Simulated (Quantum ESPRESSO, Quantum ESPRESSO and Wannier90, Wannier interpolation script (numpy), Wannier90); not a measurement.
**Strain and the Hall conductivities of Cr**

How sensitive is the Hall response of Cr to the lattice?

Program: Quantum ESPRESSO and Wannier90. Level of theory: PBE, plane waves, spinors with spin–orbit coupling; Wannier interpolation. Results are calculated unless marked as measured.

Most raw output is cut from this account.

## 1. The structure

It takes space group Im-3m (No. 229, cubic). The conventional cell has a = 2.884 Å, b = 2.884 Å, c = 2.884 Å, α = 90.00°, β = 90.00°, γ = 90.00°. Nearest to Cr lie 8 Cr at 2.50 Å.

The cell is taken from the Crystallography Open Database. 

## 2. Self-consistent run, Quantum ESPRESSO

Anomalous and spin Hall currents need spin–orbit coupling here, so the states are spinors from the start. The run fixes the density and the energy scale for the windows of the Wannier step. With the coupling on, the direction of the moments lowers the symmetry and decides which components may be finite.

Starting order: parallel moments, majority spin along (0.00, 0.00, 1.00).

Input file scf.in:

```
&control
  calculation = 'scf', prefix = 'w', outdir = './tmp', pseudo_dir = './pseudo'
/
&system
  ibrav = 0, nat = 1, ntyp = 1
  ecutwfc = 80
  occupations = 'smearing', smearing = 'fd', degauss = 0.003675
  nbnd = 29
  noncolin = .true., lspinorb = .true.
  starting_magnetization(1) = 0.268, angle1(1) = 0.0000, angle2(1) = 0.0000
/
&electrons
  conv_thr = 1e-09, mixing_beta = 0.4, mixing_mode = 'plain', electron_maxstep = 100
/
CELL_PARAMETERS angstrom
 -1.44195000 1.44195000 1.44195000
 1.44195000 -1.44195000 1.44195000
 1.44195000 1.44195000 -1.44195000
ATOMIC_SPECIES
 Cr 1.0 Cr.upf
ATOMIC_POSITIONS crystal
 Cr 0.00000000 0.00000000 0.00000000
K_POINTS automatic
 10 10 10 0 0 0
```

The run is started by

```
$ OMP_NUM_THREADS=1 mpirun -n 4 pw.x -nk 4 -in scf.in > scf.out
```

Elapsed: 30 s, on 4 MPI ranks of Arm Neoverse V2, shared host.

This step gave:

- Fermi energy: 18.86 eV
- magnetization: 0, 0, 0 μB
- absolute magnetization: 0 μB

The moments are lost.

## 3. Non-self-consistent run

This interface needs every point of a uniform mesh, without symmetry, and many empty states for the outer window.

Input file nscf.in:

```
&control
  calculation = 'nscf', prefix = 'w', outdir = './tmp', pseudo_dir = './pseudo', verbosity = 'low'
/
&system
  ibrav = 0, nat = 1, ntyp = 1
  ecutwfc = 80
  occupations = 'smearing', smearing = 'fd', degauss = 0.003675
  nbnd = 46
  noncolin = .true., lspinorb = .true.
  starting_magnetization(1) = 0.268, angle1(1) = 0.0000, angle2(1) = 0.0000
  nosym = .true., noinv = .true.
/
&electrons
  conv_thr = 1e-09, mixing_beta = 0.4, mixing_mode = 'plain', electron_maxstep = 100, diago_full_acc = .true.
/
CELL_PARAMETERS angstrom
 -1.44195000 1.44195000 1.44195000
 1.44195000 -1.44195000 1.44195000
 1.44195000 1.44195000 -1.44195000
ATOMIC_SPECIES
 Cr 1.0 Cr.upf
ATOMIC_POSITIONS crystal
 Cr 0.00000000 0.00000000 0.00000000
K_POINTS crystal
343
 0.0000000000 0.0000000000 0.0000000000 0.00291545
 0.0000000000 0.0000000000 0.1428571429 0.00291545
 0.0000000000 0.0000000000 0.2857142857 0.00291545
 ... (the rest of the uniform mesh)
```

The run is started by

```
$ OMP_NUM_THREADS=1 mpirun -n 4 pw.x -nk 4 -in nscf.in > nscf.out
```

The job ended after 84 s (4 MPI ranks).

## 4. Overlaps, projections and spin matrices

Overlaps between neighbouring points give spreads and the position operator; the spin matrices serve the spin current.

Input file pw2wan.in:

```
&inputpp
  outdir = './tmp', prefix = 'w', seedname = 'w'
  write_mmn = .true., write_amn = .true., write_spn = .true., spn_formatted = .true.
/
```

The run is started by

```
$ OMP_NUM_THREADS=1 mpirun -n 4 pw2wannier90.x -in pw2wan.in > pw2wannier90.out
```

The job ended after 30 s (4 MPI ranks).

## 5. Wannier90

The subspace is chosen for smoothness across the zone with the frozen states kept; with no localisation steps the functions are the projections of the trial orbitals on that subspace.

Input file w.win:

```
num_wann = 18
num_bands = 38
exclude_bands = 1-8
dis_win_max = 69.5
dis_froz_max = 21.86
dis_num_iter = 40
dis_conv_tol = 1e-7
dis_mix_ratio = 0.8
num_iter = 0
conv_tol = 1e-6
conv_window = 4
num_print_cycles = 50
guiding_centres = true
spinors = true
spn_formatted = true
write_u_matrices = true
begin projections
f=0.000000,0.000000,0.000000:s;p;d
end projections
begin unit_cell_cart
ang
 -1.44195000 1.44195000 1.44195000
 1.44195000 -1.44195000 1.44195000
 1.44195000 1.44195000 -1.44195000
end unit_cell_cart
begin atoms_frac
Cr 0.00000000 0.00000000 0.00000000
end atoms_frac
mp_grid = 7 7 7
begin kpoints
 0.0000000000 0.0000000000 0.0000000000
 0.0000000000 0.0000000000 0.1428571429
 0.0000000000 0.0000000000 0.2857142857
 ... (the rest of the uniform mesh)
end kpoints
```

The run is started by

```
$ OMP_NUM_THREADS=1 mpirun -n 4 wannier90.x w > wannier90.out
```

Wannier90's subspace iteration was stopped at its cap, which is common practice; the check of the interpolation is the first test of the model.

This step gave:

```yaml
gauge_invariant_spread: 11.16 Å²
diagonal_spread: 9.66e-6 Å²
off_diagonal_spread: 8.685 Å²
total_spread: 19.85 Å²
```

Interpolated by postw90 (geninterp) along a path through the zone, the model misses the run's bands near the Fermi energy by 5.6 meV r.m.s. (37 meV at most).

## 6. Interpolation on dense meshes

Now the model is summed over the zone. Several meshes show the convergence; the finer ones use the symmetry of the state to skip equivalent points.

A script takes Wannier90's subspace and gauge as they are, with no iterations of its own, and reads the exact spin matrices. Pairs of states closer than 0.02 eV are damped in the spin and orbital sums (the key broadening serves the optics alone). Meshes are rounded to multiples of the Wannier mesh, and the results are averaged over the point group, which imposes its zeros and equalities. Vectors are given as (σ_yz, σ_zx, σ_xy). The axis is that of the majority spin, which the programs print as a positive magnetization (up less down electrons); the magnetic moment of electrons points against their spin, so papers that count along it give the other sign.

Input file berry.in:

```
seed = w
model = wannier90
reduce_mesh = true
fermi_energy = 18.86498
temperature = 300
threads = 4
electrons = 6
meshes = 49 49 49  105 105 105  154 154 154
outer_window = 10.82 69.5
frozen_window = 10.82 21.86
broadening = 0.1
```

The run is started by

```
$ python berry.py berry.in
```

Elapsed: 40 s, on 4 threads; peak memory 0.5 GiB.

Counting electrons on the dense mesh moves the Fermi energy by -32 meV from the typed one; the mesh and smearing of the self-consistent run and the miss of the model all enter. All sums of the script use the moved value.

The model follows the run's bands within 1.5 eV of the Fermi energy to 5.6 meV r.m.s. and 37 meV at worst, inside the 50 and 400 meV that were set as limits.

On the meshes from coarse to fine the spin Hall component z:xy at 300 K reads -162, -160 and -160 (hbar/e) S/cm. The last step changes it by under 1 %, so at the Fermi energy the sum has settled for this model.

T = 300 K, mesh [154, 154, 154]. The spin Hall conductivity, z:xy = x:yz = y:zx by shift of the Fermi energy, zero at the neutral filling:

```csv
shift of the Fermi energy (eV),"spin Hall conductivity, z:xy = x:yz = y:zx ((hbar/e) S/cm)"
-1.50,-298
-1.35,-106
-1.20,-66.3
-1.05,-89
-0.95,-197
-0.80,-205
-0.65,-252
-0.50,-228
-0.35,-206
-0.20,-185
-0.05,-165
0.00,-160
0.05,-156
0.20,-146
0.35,-133
0.50,-122
0.65,-109
0.80,-98.3
0.95,55.9
1.05,195
1.20,365
1.35,134
1.50,75.4
```

## 7. SCF on spinors, Quantum ESPRESSO

The cell is changed (axial strain +0.020, counted from the unstrained cell), and the chain is run anew.

Starting order: parallel moments, majority spin along (0.00, 0.00, 1.00).

The cell differs from the one that the last finished run ended in (α 109.5 → 110.3°, β 109.5 → 110.3°, γ 109.5 → 107.9°).

Edit scf.in of step 2 so:

```diff
@@ -15,5 +15,5 @@
 CELL_PARAMETERS angstrom
- -1.44195000 1.44195000 1.44195000
- 1.44195000 -1.44195000 1.44195000
- 1.44195000 1.44195000 -1.44195000
+ -1.42774325 1.42774325 1.47078900
+ 1.42774325 -1.42774325 1.47078900
+ 1.42774325 1.42774325 -1.47078900
 ATOMIC_SPECIES
```

The run is started by

```
$ OMP_NUM_THREADS=1 mpirun -n 4 pw.x -nk 4 -in scf.in > scf.out
```

Wall time 31 s (4 MPI ranks); 2 min of CPU time.

This step gave:

* Fermi energy: 18.87 eV
* magnetization: 0, 0, 0 μB
* absolute magnetization: 0 μB

The moments are lost.

## 8. Wannier90

Wannier90 is run for this member, with no localisation steps.

Edit w.win of step 5 so:

```diff
@@ -3,4 +3,4 @@
 exclude_bands = 1-8
-dis_win_max = 69.5
-dis_froz_max = 21.86
+dis_win_max = 69.38
+dis_froz_max = 21.87
 dis_num_iter = 40
@@ -21,5 +21,5 @@
 ang
- -1.44195000 1.44195000 1.44195000
- 1.44195000 -1.44195000 1.44195000
- 1.44195000 1.44195000 -1.44195000
+ -1.42774325 1.42774325 1.47078900
+ 1.42774325 -1.42774325 1.47078900
+ 1.42774325 1.42774325 -1.47078900
 end unit_cell_cart
```

The run is started by

```
$ OMP_NUM_THREADS=1 mpirun -n 4 wannier90.x w > wannier90.out
```

Wannier90's subspace iteration was stopped at its cap, which is common practice; the check of the interpolation is the first test of the model.

This step gave:

```
gauge-invariant spread : 11.18 Å²
diagonal spread        : 7.78e-6 Å²
off-diagonal spread    : 8.698 Å²
total spread           : 19.88 Å²
```

Interpolated by postw90 (geninterp) along a path through the zone, the model misses the run's bands near the Fermi energy by 9.9 meV r.m.s. (68 meV at most).

## 9. Interpolation on dense meshes

The same sums are made on Wannier90's model.

Input file berry.in:

```
seed = w
model = wannier90
reduce_mesh = true
fermi_energy = 18.86809
temperature = 300
threads = 4
electrons = 6
meshes = 42 42 42  84 84 84  126 126 126
outer_window = 10.82 69.38
frozen_window = 10.82 21.87
broadening = 0.1
```

The run is started by

```
$ python berry.py berry.in
```

Run time: 44 s. Hardware: 4 threads; peak memory 0.5 GiB; 2.7 min of CPU time.

Counting electrons on the dense mesh moves the Fermi energy by -30 meV from the typed one; the mesh and smearing of the self-consistent run and the miss of the model all enter. All sums of the script use the moved value.

The model follows the run's bands within 1.5 eV of the Fermi energy to 9.9 meV r.m.s. and 68 meV at worst, inside the 50 and 400 meV that were set as limits.

On the meshes from coarse to fine the spin Hall component z:xy at 300 K reads -169, -171 and -171 (hbar/e) S/cm. The last step changes it by under 1 %, so at the Fermi energy the sum has settled for this model.

## 10. The other members

The remaining members follow the same steps, on meshes that follow the cell. Their meshes and the values on the three meshes of the zone sum are listed; a run whose values don't stand shows the reason.

| run | SCF mesh | Wannier mesh | finest sum | net moment (μB) | spin Hall value on the three meshes |
| --- | --- | --- | --- | --- | --- |
| axial strain -0.020 | 10×10×10 | 7×7×7 | 126×126×126 | 0.00 | the model could not be checked on a path |
| volume strain -0.030 | 10×10×10 | 7×7×7 | 154×154×154 | 0.00 | the model could not be checked on a path |
| volume strain +0.060 | 10×10×10 | 7×7×7 | 154×154×154 | 0.00 | the model could not be checked on a path |

## 11. Side by side

```
                run  spin Hall conductivity ((hbar/e) S/cm)  miss along the path near the Fermi energy, r.m.s. (eV)
         unstrained                                    -160                                                  0.0056
axial strain +0.020                                    -171                                                  0.0099
```

The runs together, line z:xy. Table of spin Hall conductivity, z:xy by shift of the Fermi energy, zero at the neutral filling; values in (hbar/e) S/cm:

| shift of the Fermi energy (eV) | unstrained | axial strain +0.020 |
| --- | --- | --- |
| -1.50 | -298 | -360 |
| -1.35 | -106 | -85.3 |
| -1.20 | -66.3 | -5.9 |
| -1.05 | -89 | -17.1 |
| -0.95 | -197 | -143 |
| -0.80 | -205 | -136 |
| -0.65 | -252 | -291 |
| -0.50 | -228 | -228 |
| -0.35 | -206 | -203 |
| -0.20 | -185 | -181 |
| -0.05 | -165 | -173 |
| 0.00 | -160 | -171 |
| 0.05 | -156 | -168 |
| 0.20 | -146 | -157 |
| 0.35 | -133 | -143 |
| 0.50 | -122 | -129 |
| 0.65 | -109 | -107 |
| 0.80 | -98.3 | -62.8 |
| 0.95 | 55.9 | 148 |
| 1.05 | 195 | 253 |
| 1.20 | 365 | 407 |
| 1.35 | 134 | 275 |
| 1.50 | 75.4 | 173 |

The three components z:xy, x:yz and y:zx, in (ħ/e) S/cm:

```csv
run,z:xy,x:yz,y:zx
unstrained,-160,-160,-160
axial strain +0.020,-171,-159,-171
```

## 12. Outcome

```json
{"spin Hall conductivity z:xy, unstrained": "-160 (hbar/e) S/cm", "spin Hall conductivity z:xy, axial strain +0.020": "-171 (hbar/e) S/cm"}
```

What this shows: The component that moves most, z:xy, spans -171 to -160 (ħ/e) S/cm over the 2 runs whose values stand. The net moments of the self-consistent runs, an atom, are 0.00 μB (unstrained), 0.00 μB (axial strain +0.020), 0.00 μB (axial strain -0.020), 0.00 μB (volume strain -0.030) and 0.00 μB (volume strain +0.060). Axial strain changes the main axis by the stated share at fixed volume. Only the intrinsic part is computed; wherever there are carriers, scattering adds side-jump and skew parts of either sign. The typed moments were lost or fell under 0.15 μB, so the values are those of a state taken as non-magnetic.

[Logs and program files are shortened in this print: banners, set-up blocks, solver, clock and traceback lines can be left out without a mark of their own.]

[Logs are printed without paths, hosts, clocks, repeated set-up lines and the standing remarks that a program may print on its own settings, such as how far it seeks lower states.]

[Hosts, paths, dates, database ids (printed as entryN), source tags and the programs' standing remarks are cut or masked in the printed files.]

[Where a cell is said to come from a database of computed structures, the database is the Materials Project.]

[Lattice constants of own cells that a recipe calls measured were typed without a cited source.]

[This study's Quantum ESPRESSO runs used version 7.5.]
